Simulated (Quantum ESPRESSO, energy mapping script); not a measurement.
# CrI2 monolayer: energy mapping under PBE+U (4.02 eV), QE, GBRV, part 2 of 2

How strongly do the moments of CrI2 monolayer couple under PBE+U (4.02 eV), QE, GBRV? The plan is to run several orders and fit a Heisenberg model.

PBE with U = 4.02 eV on Cr d, ortho-atomic projectors; plane waves, U on orthogonalised atomic orbitals unless named otherwise, collinear spin, no spin–orbit coupling.

So far. Step 3 (Run 1 (parallel; cell A, 6 atoms)): The run ends ferromagnetic.

### 4. Run 2 (compensated +−; cell A, 6 atoms)

Level of this step: PBE with U = 4.02 eV on Cr d, ortho-atomic projectors, GBRV potentials (Quantum ESPRESSO).

This order reverses 4 of the 6 neighbours at 4.10 Å and 4 of the 6 neighbours at 7.10 Å, counted for an average magnetic atom.

Input file pw.in:

```
&control
  calculation = 'scf'
  prefix = 'pw'
  outdir = './tmp/'
  pseudo_dir = './pseudo/'
  verbosity = 'low'
/
&system
  ibrav = 0
  nat = 6
  ntyp = 3
  ecutwfc = 45
  ecutrho = 360
  nbnd = 40
  occupations = 'smearing'
  smearing = 'fd'
  degauss = 0.00367493
  nspin = 2
  starting_magnetization(1) = 0.2143
  starting_magnetization(2) = -0.2143
/
&electrons
  conv_thr = 1.5e-08
  electron_maxstep = 120
  mixing_beta = 0.3
  mixing_mode = 'plain'
/
ATOMIC_SPECIES
  Cr1 51.9961 Cr.upf
  Cr2 51.9961 Cr.upf
  I 126.9045 I.upf
CELL_PARAMETERS angstrom
  4.10119174 0.00000000 0.00000000
  -4.10119174 7.10347246 0.00000000
  0.00000000 0.00000000 18.25888000
ATOMIC_POSITIONS crystal
  Cr1 0.66666700 0.16666650 0.50029100
  Cr2 0.66666700 0.66666650 0.50029100
  I 0.00000033 0.49999983 0.41075900
  I 0.00000033 0.99999983 0.41075900
  I 0.33333367 0.33333317 0.58924100
  I 0.33333367 0.83333317 0.58924100
K_POINTS automatic
  8 4 1 0 0 0
HUBBARD {ortho-atomic}
U Cr1-3d 4.02
U Cr2-3d 4.02
```

Command:

```console
$ OMP_NUM_THREADS=1 mpirun -n 4 pw.x -nk 4 -in pw.in > pw.out
```

What it wrote:

```text
[banner, memory and clock lines left out]
Program PWSCF v.7.5 starts
[...]
unit-cell volume          =    3589.6451 (a.u.)^3
     number of atoms/cell      =            6
[...]
number of electrons       =        56.00
     number of Kohn-Sham states=           40
     kinetic-energy cutoff     =      45.0000  Ry
     charge density cutoff     =     360.0000  Ry
     scf convergence threshold =      1.5E-08
[...]
Exchange-correlation= SLA  PW   PBE  PBE
[...]
Hubbard projectors: ortho-atomic
     Hubbard parameters of DFT+U (Dudarev formulation) in eV:
[...]
atomic species   magnetization
[...]
2 Sym. Ops. (no inversion) found
[...]
number of k points=    13  Fermi-Dirac smearing, width (Ry)=  0.0037
[...]
Number of occupied Hubbard levels =    6.8000
     Atomic wfc used for Hubbard projectors are orthogonalized
[...]
iteration #  1     ecut=    45.00 Ry     beta= 0.30
[...]
Number of occupied Hubbard levels =    9.1454
[...]
total energy              =    -613.41216377 Ry
     estimated scf accuracy    <       0.40280494 Ry
     total magnetization       =    -0.00 Bohr mag/cell
     absolute magnetization    =     8.54 Bohr mag/cell
     iteration #  2     ecut=    45.00 Ry     beta= 0.30
[...]
total energy              =    -613.48320285 Ry
     estimated scf accuracy    <       0.05866572 Ry
     total magnetization       =     0.00 Bohr mag/cell
     absolute magnetization    =     8.66 Bohr mag/cell
     iteration #  3     ecut=    45.00 Ry     beta= 0.30
[...]
total energy              =    -613.50308161 Ry
     estimated scf accuracy    <       0.02970237 Ry
     total magnetization       =    -0.01 Bohr mag/cell
     absolute magnetization    =     8.84 Bohr mag/cell
[...]
total energy              =    -613.54208532 Ry
[...]
iteration # 16     ecut=    45.00 Ry     beta= 0.30
[...]
total energy              =    -613.54208542 Ry
     estimated scf accuracy    <       0.00000004 Ry
     total magnetization       =    -0.00 Bohr mag/cell
     absolute magnetization    =     8.58 Bohr mag/cell
     iteration # 17     ecut=    45.00 Ry     beta= 0.30
[...]
Magnetic moment per site  (integrated on atomic sphere of radius R)
     atom   1 (R=0.289)  charge= 12.5258  magn=  3.7924
[...]
occupation matrix ns (before diag.):
[...]
------------------------ ATOM    2 ------------------------
     Tr[ns(  2)] (up, down, total) =   0.20702  4.23328  4.44030
     Atomic magnetic moment for atom   2 =  -4.02627
     SPIN  1
     eigenvalues:
[...]
eigenvectors (columns):
[...]
occupation matrix ns (before diag.):
[...]
SPIN  2
     eigenvalues:
[...]
eigenvectors (columns):
[...]
occupation matrix ns (before diag.):
[...]
-0.001  0.000  0.321  0.761 -0.000
       0.000 -0.001  0.000 -0.000  0.986
     Number of occupied Hubbard levels =    8.8806
 ------ SPIN UP ------------
          k = 0.0000 0.0000 0.0000 ( 18325 PWs)   bands (ev):
   -74.0093 -70.0164 -45.6457 -45.2477 -45.2349 -42.2366 -41.0496 -41.0164
   -14.4141 -13.8071 -13.6709 -13.5521  -6.1240  -5.7314  -5.3156  -5.1428
    -4.7258  -4.4542  -4.1552  -3.6933  -3.4895  -3.3972  -3.1873  -3.0383
[...]
k = 0.0000 0.1443 0.0000 ( 18317 PWs)   bands (ev):
[...]
k = 0.0000-0.2887 0.0000 ( 18304 PWs)   bands (ev):
[...]
k = 0.1250 0.0722 0.0000 ( 18312 PWs)   bands (ev):
[...]
k = 0.3750-0.0722 0.0000 ( 18289 PWs)   bands (ev):
[...]
k =-0.5000-0.2887 0.0000 ( 18324 PWs)   bands (ev):
[...]
k =-0.5000-0.1443 0.0000 ( 18290 PWs)   bands (ev):
[...]
k =-0.5000-0.5774 0.0000 ( 18260 PWs)   bands (ev):
[...]
------ SPIN DOWN ----------
[...]
k = 0.0000-0.2887 0.0000 ( 18304 PWs)   bands (ev):
[...]
k = 0.2500 0.0000 0.0000 ( 18299 PWs)   bands (ev):
[...]
k = 0.3750 0.2165 0.0000 ( 18295 PWs)   bands (ev):
[...]
k = 0.3750-0.0722 0.0000 ( 18289 PWs)   bands (ev):
[...]
k =-0.5000-0.2887 0.0000 ( 18324 PWs)   bands (ev):
[...]
k =-0.5000-0.1443 0.0000 ( 18290 PWs)   bands (ev):
[...]
k =-0.5000-0.5774 0.0000 ( 18260 PWs)   bands (ev):
[...]
-3.5936  -3.3259  -3.0598  -1.5855  -0.5285   2.1624   2.5304   2.6154
     2.8578   3.4017   3.8180   4.0204   4.1880   4.2395   4.8577   5.0738
     the Fermi energy is    -0.9257 ev
!    total energy              =    -613.54208552 Ry
     estimated scf accuracy    <       0.00000001 Ry
     smearing contrib. (-TS)   =      -0.00000344 Ry
     internal energy E=F+TS    =    -613.54208209 Ry
     The total energy is F=E-TS. E is the sum of the following terms:
     one-electron contribution =   -1493.27918132 Ry
     hartree contribution      =     749.86107346 Ry
     xc contribution           =    -239.01774428 Ry
     ewald contribution        =     368.75718205 Ry
     Hubbard energy            =       0.13658800 Ry
     total magnetization       =    -0.00 Bohr mag/cell
     absolute magnetization    =     8.58 Bohr mag/cell
     convergence has been achieved in  17 iterations
```

Wall time 4.7 min (4 MPI ranks of Arm Neoverse V1, shared host); peak memory 2.8 GiB.

Spin moment in the sphere by atom:

```csv
atom,spin moment in the sphere (μB)
Cr1,3.79
Cr2,-3.79
I3,-0.03
I4,0.03
I5,0.03
I6,-0.03
```

The run ends antiferromagnetic, 212.75 meV a magnetic atom below the parallel order of its cell, a difference that unlike orbital or electronic states can set, not exchange alone.

### 5. Run 3 (parallel; cell B, 9 atoms)

A new cell needs its own zero of energy.

Input file pw.in:

```
&control
  calculation = 'scf'
  prefix = 'pw'
  outdir = './tmp/'
  pseudo_dir = './pseudo/'
  verbosity = 'low'
/
&system
  ibrav = 0
  nat = 9
  ntyp = 2
  ecutwfc = 45
  ecutrho = 360
  nbnd = 63
  occupations = 'smearing'
  smearing = 'fd'
  degauss = 0.00367493
  nspin = 2
  starting_magnetization(1) = 0.2143
/
&electrons
  conv_thr = 2.2e-08
  electron_maxstep = 120
  mixing_beta = 0.3
  mixing_mode = 'plain'
/
ATOMIC_SPECIES
  Cr 51.9961 Cr.upf
  I 126.9045 I.upf
CELL_PARAMETERS angstrom
  0.00000000 7.10347246 0.00000000
  -6.15178760 10.65520869 0.00000000
  0.00000000 0.00000000 18.25888000
ATOMIC_POSITIONS crystal
  Cr 0.66666700 0.66666633 0.50029100
  Cr 0.66666700 0.99999967 0.50029100
  Cr 0.66666700 0.33333300 0.50029100
  I 0.00000033 0.33333300 0.41075900
  I 0.00000033 0.66666633 0.41075900
  I 0.00000033 0.99999967 0.41075900
  I 0.33333367 0.99999967 0.58924100
  I 0.33333367 0.33333300 0.58924100
  I 0.33333367 0.66666633 0.58924100
K_POINTS automatic
  8 8 1 0 0 0
HUBBARD {ortho-atomic}
U Cr-3d 4.02
```

What it wrote:

```text
[banner, memory and clock lines left out]
Program PWSCF v.7.5 starts
[...]
unit-cell volume          =    5384.4676 (a.u.)^3
     number of atoms/cell      =            9
[...]
number of electrons       =        84.00
     number of Kohn-Sham states=           63
     kinetic-energy cutoff     =      45.0000  Ry
     charge density cutoff     =     360.0000  Ry
[...]
The total energy is F=E-TS. E is the sum of the following terms:
     one-electron contribution =   -2241.83122157 Ry
     hartree contribution      =    1126.78399864 Ry
     xc contribution           =    -358.62388959 Ry
     ewald contribution        =     553.13577443 Ry
     Hubbard energy            =       0.27095928 Ry
     total magnetization       =    12.00 Bohr mag/cell
     absolute magnetization    =    14.02 Bohr mag/cell
     convergence has been achieved in  14 iterations
[key lines of the parts left out:]
!    total energy              =    -920.27033331 Ry
the Fermi energy is    -0.9595 ev
```

The job ended after 9.6 min (4 MPI ranks; peak memory 5.1 GiB).

The run ends ferromagnetic. For each magnetic atom its energy differs from the parallel run of the first cell by -5.17 meV, an error that one common reference would have brought in.

### 6. Run 4 (uncompensated ++−; cell B, 9 atoms)

This order reverses 4 of the 6 neighbours at 4.10 Å and 0 of the 6 neighbours at 7.10 Å, counted for an average magnetic atom.

pw.in, as its differences from that of step 5:

```diff
@@ -10,6 +10,6 @@
   nat = 9
-  ntyp = 2
+  ntyp = 3
   ecutwfc = 45
   ecutrho = 360
-  nbnd = 63
+  nbnd = 60
   occupations = 'smearing'
@@ -19,2 +19,3 @@
   starting_magnetization(1) = 0.2143
+  starting_magnetization(2) = -0.2143
 /
@@ -27,3 +28,4 @@
 ATOMIC_SPECIES
-  Cr 51.9961 Cr.upf
+  Cr1 51.9961 Cr.upf
+  Cr2 51.9961 Cr.upf
   I 126.9045 I.upf
@@ -34,5 +36,5 @@
 ATOMIC_POSITIONS crystal
-  Cr 0.66666700 0.66666633 0.50029100
-  Cr 0.66666700 0.99999967 0.50029100
-  Cr 0.66666700 0.33333300 0.50029100
+  Cr1 0.66666700 0.66666633 0.50029100
+  Cr1 0.66666700 0.99999967 0.50029100
+  Cr2 0.66666700 0.33333300 0.50029100
   I 0.00000033 0.33333300 0.41075900
@@ -46,2 +48,3 @@
 HUBBARD {ortho-atomic}
-U Cr-3d 4.02
+U Cr1-3d 4.02
+U Cr2-3d 4.02
```

What it wrote:

```text
[banner, memory and clock lines left out]
Program PWSCF v.7.5 starts
[...]
unit-cell volume          =    5384.4676 (a.u.)^3
     number of atoms/cell      =            9
[...]
number of electrons       =        84.00
     number of Kohn-Sham states=           60
     kinetic-energy cutoff     =      45.0000  Ry
     charge density cutoff     =     360.0000  Ry
[...]
The total energy is F=E-TS. E is the sum of the following terms:
     one-electron contribution =   -2241.70548381 Ry
     hartree contribution      =    1126.66996113 Ry
     xc contribution           =    -358.62184829 Ry
     ewald contribution        =     553.13577443 Ry
     Hubbard energy            =       0.27490107 Ry
     total magnetization       =     3.96 Bohr mag/cell
     absolute magnetization    =    13.66 Bohr mag/cell
     convergence has been achieved in  16 iterations
[key lines of the parts left out:]
!    total energy              =    -920.25613617 Ry
the Fermi energy is    -1.0122 ev
```

Elapsed: 11 min, on 4 MPI ranks; peak memory 5 GiB; 44 min of CPU time.

The run ends ferrimagnetic, 72.29 meV a magnetic atom above the parallel order of its cell, a difference that unlike orbital or electronic states can set, not exchange alone (energies taken at zero occupation width, not the printed F).

### 7. Order 5: parallel, cell C of 9 atoms

The parallel order again, as the reference for this cell.

This run holds the same structure in another cell (a 7.103 → 4.101 Å, γ 30.0 → 120.0°).

Input file pw.in:

```
&control
  calculation = 'scf'
  prefix = 'pw'
  outdir = './tmp/'
  pseudo_dir = './pseudo/'
  verbosity = 'low'
/
&system
  ibrav = 0
  nat = 9
  ntyp = 2
  ecutwfc = 45
  ecutrho = 360
  nbnd = 63
  occupations = 'smearing'
  smearing = 'fd'
  degauss = 0.00367493
  nspin = 2
  starting_magnetization(1) = 0.2143
/
&electrons
  conv_thr = 2.2e-08
  electron_maxstep = 120
  mixing_beta = 0.3
  mixing_mode = 'plain'
/
ATOMIC_SPECIES
  Cr 51.9961 Cr.upf
  I 126.9045 I.upf
CELL_PARAMETERS angstrom
  4.10119174 0.00000000 0.00000000
  -6.15178760 10.65520869 0.00000000
  0.00000000 0.00000000 18.25888000
ATOMIC_POSITIONS crystal
  Cr 0.66666700 0.11111100 0.50029100
  Cr 0.66666700 0.44444433 0.50029100
  Cr 0.66666700 0.77777767 0.50029100
  I 0.00000033 0.33333322 0.41075900
  I 0.00000033 0.66666656 0.41075900
  I 0.00000033 0.99999989 0.41075900
  I 0.33333367 0.22222211 0.58924100
  I 0.33333367 0.55555544 0.58924100
  I 0.33333367 0.88888878 0.58924100
K_POINTS automatic
  9 3 1 0 0 0
HUBBARD {ortho-atomic}
U Cr-3d 4.02
```

What it wrote:

```text
[banner, memory and clock lines left out]
Program PWSCF v.7.5 starts
[...]
unit-cell volume          =    5384.4676 (a.u.)^3
     number of atoms/cell      =            9
[...]
number of electrons       =        84.00
     number of Kohn-Sham states=           63
     kinetic-energy cutoff     =      45.0000  Ry
     charge density cutoff     =     360.0000  Ry
[...]
The total energy is F=E-TS. E is the sum of the following terms:
     one-electron contribution =   -2241.82503616 Ry
     hartree contribution      =    1126.77874509 Ry
     xc contribution           =    -358.62400611 Ry
     ewald contribution        =     553.13577307 Ry
     Hubbard energy            =       0.27123962 Ry
     total magnetization       =    12.00 Bohr mag/cell
     absolute magnetization    =    14.01 Bohr mag/cell
     convergence has been achieved in  24 iterations
[key lines of the parts left out:]
!    total energy              =    -920.26976280 Ry
the Fermi energy is    -0.9605 ev
```

It took 11 min on 4 MPI ranks; peak memory 4.4 GiB; 42 min of CPU time.

The run ends ferromagnetic. For each magnetic atom its energy differs from the parallel run of the first cell by -1.40 meV, an error that one common reference would have brought in.

### 8. Run 6 (uncompensated ++−; cell C, 9 atoms)

This order reverses 2.67 of the 6 neighbours at 4.10 Å and 4 of the 6 neighbours at 7.10 Å, counted for an average magnetic atom.

pw.in, as its differences from that of step 7:

```diff
@@ -10,6 +10,6 @@
   nat = 9
-  ntyp = 2
+  ntyp = 3
   ecutwfc = 45
   ecutrho = 360
-  nbnd = 63
+  nbnd = 60
   occupations = 'smearing'
@@ -19,2 +19,3 @@
   starting_magnetization(1) = 0.2143
+  starting_magnetization(2) = -0.2143
 /
@@ -27,3 +28,4 @@
 ATOMIC_SPECIES
-  Cr 51.9961 Cr.upf
+  Cr1 51.9961 Cr.upf
+  Cr2 51.9961 Cr.upf
   I 126.9045 I.upf
@@ -34,5 +36,5 @@
 ATOMIC_POSITIONS crystal
-  Cr 0.66666700 0.11111100 0.50029100
-  Cr 0.66666700 0.44444433 0.50029100
-  Cr 0.66666700 0.77777767 0.50029100
+  Cr1 0.66666700 0.11111100 0.50029100
+  Cr1 0.66666700 0.44444433 0.50029100
+  Cr2 0.66666700 0.77777767 0.50029100
   I 0.00000033 0.33333322 0.41075900
@@ -46,2 +48,3 @@
 HUBBARD {ortho-atomic}
-U Cr-3d 4.02
+U Cr1-3d 4.02
+U Cr2-3d 4.02
```

What it wrote:

```text
[banner, memory and clock lines left out]
Program PWSCF v.7.5 starts
[...]
unit-cell volume          =    5384.4676 (a.u.)^3
     number of atoms/cell      =            9
[...]
number of electrons       =        84.00
     number of Kohn-Sham states=           60
     kinetic-energy cutoff     =      45.0000  Ry
     charge density cutoff     =     360.0000  Ry
[...]
The total energy is F=E-TS. E is the sum of the following terms:
     one-electron contribution =   -2239.91576229 Ry
     hartree contribution      =    1124.79297109 Ry
     xc contribution           =    -358.52936357 Ry
     ewald contribution        =     553.13577307 Ry
     Hubbard energy            =       0.20364547 Ry
     total magnetization       =     4.00 Bohr mag/cell
     absolute magnetization    =    12.88 Bohr mag/cell
     convergence has been achieved in  21 iterations
[key lines of the parts left out:]
!    total energy              =    -920.31274056 Ry
the Fermi energy is    -0.8821 ev
```

Wall time 9.2 min (4 MPI ranks); peak memory 4.4 GiB.

The run ends ferrimagnetic, 209.59 meV a magnetic atom below the parallel order of its cell, a difference that unlike orbital or electronic states can set, not exchange alone.

### 9. From energies to couplings

Each energy difference is a sum of couplings weighted by the pairs that the order reverses. A few near shells are fitted to the differences by least squares. Energies are those extrapolated to zero occupation width, not the free energies F.

Energies from the parallel order of the same cell:

```csv
order,atoms,energy (meV a magnetic atom),moments (μB),moments kept as typed,"opposed neighbours at 4.10, 7.10 Å"
parallel in cell A,6,0.00,3.97,yes,"0, 0"
compensated +− in cell A,6,-212.75,3.79,yes,"4, 4"
parallel in cell B,9,0.00,3.97,yes,"0, 0"
uncompensated ++− in cell B,9,72.29,3.94 to 3.95,yes,"4, 0"
parallel in cell C,9,0.00,3.97,yes,"0, 0"
uncompensated ++− in cell C,9,-209.59,3.79 to 3.80,yes,"2.67, 4"
```

Fitted to E = −Σ J e·e over ordered pairs of unit vectors (J > 0 favours parallel moments):

```csv
pair,distance (Å),neighbours,J (meV)
Cr–Cr,4.10,6,8.50
Cr–Cr,7.10,6,-33.5
```

### 10. Outcome

| Quantity | Value |
| --- | --- |
| couplings | not to be trusted |

The warning signs here (some orders are gapless and others have a gap; open shells started apart) can come from unlike orbital states, and these open shells were not started from one set of occupation matrices, so the fitted couplings are not taken as the crystal's.

[Logs and program files are shortened in this print: banners, set-up blocks, solver, clock and traceback lines can be left out without a mark of their own.]

[Logs are printed without paths, hosts, clocks, repeated set-up lines and the standing remarks that a program may print on its own settings, such as how far it seeks lower states.]

[Hosts, paths, dates, database ids (printed as entryN), source tags and the programs' standing remarks are cut or masked in the printed files.]

[Where a cell is said to come from a database of computed structures, the database is the Materials Project.]
